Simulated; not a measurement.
# SiC (Moissanite 3C, F-43m): optical mode 3 T2, moving along [-110] against strain, fitted and tested on a withheld row

System: SiC (Moissanite 3C, F-43m), 1 C and 1 Si in the cell. From the study “SiC (Moissanite 3C, F-43m): modes against uniaxial strain along [110]”.

Method: DFT LDA, scalar-relativistic, plane waves, PAW; PAW set soft_1. Settings shared by all rows: cutoff 420 eV. These are harmonic frequencies at zero temperature: anharmonic shifts, linewidths and thermal expansion are left out. The PAW files were made for PBE; the program adapts parts of them to the functional of the run, but their partial waves stay those of PBE, an approximation that was not tested in this session. Only the zone centre was solved, so an instability at another wavevector cannot show here.

Without the LO-TO term; optical modes are counted from below at rest and tracked from member to member by their patterns, and modes that stay within 0.3 cm⁻¹ of each other stand once; labels, where given, are those at rest; the edges not held and the atoms are relaxed in each cell.

Results; the value marked ? is withheld:

```
strain (%)  optical mode 3 T2, moving along [-110] (cm⁻¹)
        -4                                         801.24
        -3                                         799.96
        -2                                         798.94
        -1                                         798.23
         0                                              ?
         1                                         797.70
         2                                         797.85
         3                                         798.34
         4                                         799.07
```

Choose a law, fit it, and give the withheld optical mode 3 T2, moving along [-110] (strain = 0 %).

**Law.** A mode that keeps its pattern shifts smoothly with strain, linearly at first; a cubic holds the slope and its change. In symbols, ω = c0 + c1 x + c2 x² + c3 x³, x in %, with optical mode 3 T2, moving along [-110] in cm⁻¹.

**Fit.** Least squares on 8 rows gives c0 = 797.818, c1 = -0.26984, c2 = 0.14641 and c3 = -8.4175e-5.

| strain (%) | computed | fit | computed − fit |
| --- | --- | --- | --- |
| -4 | 801.24 | 801.245 | -0.005 |
| -3 | 799.96 | 799.947 | 0.013 |
| -2 | 798.94 | 798.944 | -0.004 |
| -1 | 798.23 | 798.234 | -0.004 |
| 1 | 797.70 | 797.694 | 0.006 |
| 2 | 797.85 | 797.863 | -0.013 |
| 3 | 798.34 | 798.324 | 0.016 |
| 4 | 799.07 | 799.076 | -0.006 |

At zero strain the mode shifts by -0.27 cm⁻¹, or -0.0338 %, for each percent of strain.

**Prediction.** At strain = 0 % the law predicts 797.818 cm⁻¹. The computed value is 797.81 cm⁻¹, 0.008 below the prediction (under 0.1 % of it). The row lies between fitted rows, so this is an interpolation. The miss is about equal to the rms residual of the fit, 0.009.

Wall times in the study that this comes from, which may hold more runs than are used here (LDA, SiC, 2 atoms, cutoff 420 eV), all on 4 threads of Arm Neoverse V2, shared host:

| run | k-mesh | runs | wall time |
| --- | --- | --- | --- |
| cell relaxation | 10×10×10 | 1 | 1.7 s |
| cell relaxation | 12×12×12 | 9 | 1.7 to 9.9 s each |
| DFPT phonons | 12×12×12 | 9 | 7.3 to 9.1 s each |

[Logs are printed without paths, hosts, clocks, repeated set-up lines and the standing remarks that a program may print on its own settings, such as how far it seeks lower states.]

[Hosts, paths, dates, database ids (printed as entryN), source tags and the programs' standing remarks are cut or masked in the printed files.]
